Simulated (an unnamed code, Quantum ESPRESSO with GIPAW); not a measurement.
# CaCl2 (Hydrophilite): recovering the 43Ca shift from two magnetic fields

The line of one Ca site of CaCl2 (Hydrophilite) (atom 1; CaCl6; site symmetry 2/m) is simulated from calculated parameters (GIPAW shift with PBEsol, against aqueous Ca2+; field gradient by the unnamed code). Under fast MAS the central transition of 43Ca (spin 7/2, |γ|/2π = 2.8689 MHz/T) has its centre of gravity at 66.46 ppm at 9.4 T and at 69.12 ppm at 20 T. The cell is the Pnnm form of a database entry, atoms relaxed, static and at 0 K.

**Task.** Recover the isotropic shift and the quadrupolar product P_Q. What does that say of C_Q?

1. The centre of gravity is δ_cg = δ_iso − (3/40) F (P_Q/ν0)² × 10⁶, with F = [I(I+1) − 3/4]/[I²(2I−1)²] = 0.03401: a straight line in 1/ν0².

2. ν0 = 26.97 and 57.38 MHz, so 1/ν0² = 1.3750e-03 and 3.0374e-04 MHz⁻².

3. The slope is (66.46 − 69.12) / (1.3750e-03 − 3.0374e-04) = -2.4830e+03 ppm MHz², and the intercept δ_iso = 69.12 − slope × 3.0374e-04 = 69.9 ppm.

4. P_Q = √(−slope / [(3/40) F × 10⁶]) = 0.99 MHz.

5. P_Q = |C_Q|√(1 + η²/3), so |C_Q| lies between 0.85 (η = 1) and 0.99 MHz (η = 0); the shape of the line settles η. The calculation has |C_Q| = 0.88 MHz, η_Q = 0.89 and δ_iso = 69.9 ppm. Reading the 9.4 T position as the shift would be off by -3.4 ppm.

Wall times in the study that this comes from, which may hold more runs than are used here (PBEsol, CaCl2, 6 atoms, k-mesh 3×3×4), on shared hosts:

| program | run | cutoff | hardware | wall time |
| --- | --- | --- | --- | --- |
| unnamed code | SCF and fields at the nuclei | 420 eV | 4 threads of Arm Neoverse V2 | 1.5 s |

Each time is that of one step. Some steps read the files of earlier runs, which need not all be listed here.

[Hosts, paths, dates, database ids (printed as entryN), source tags and the programs' standing remarks are cut or masked in the printed files.]

[This study's Quantum ESPRESSO runs used a patched development version (8.0dev).]
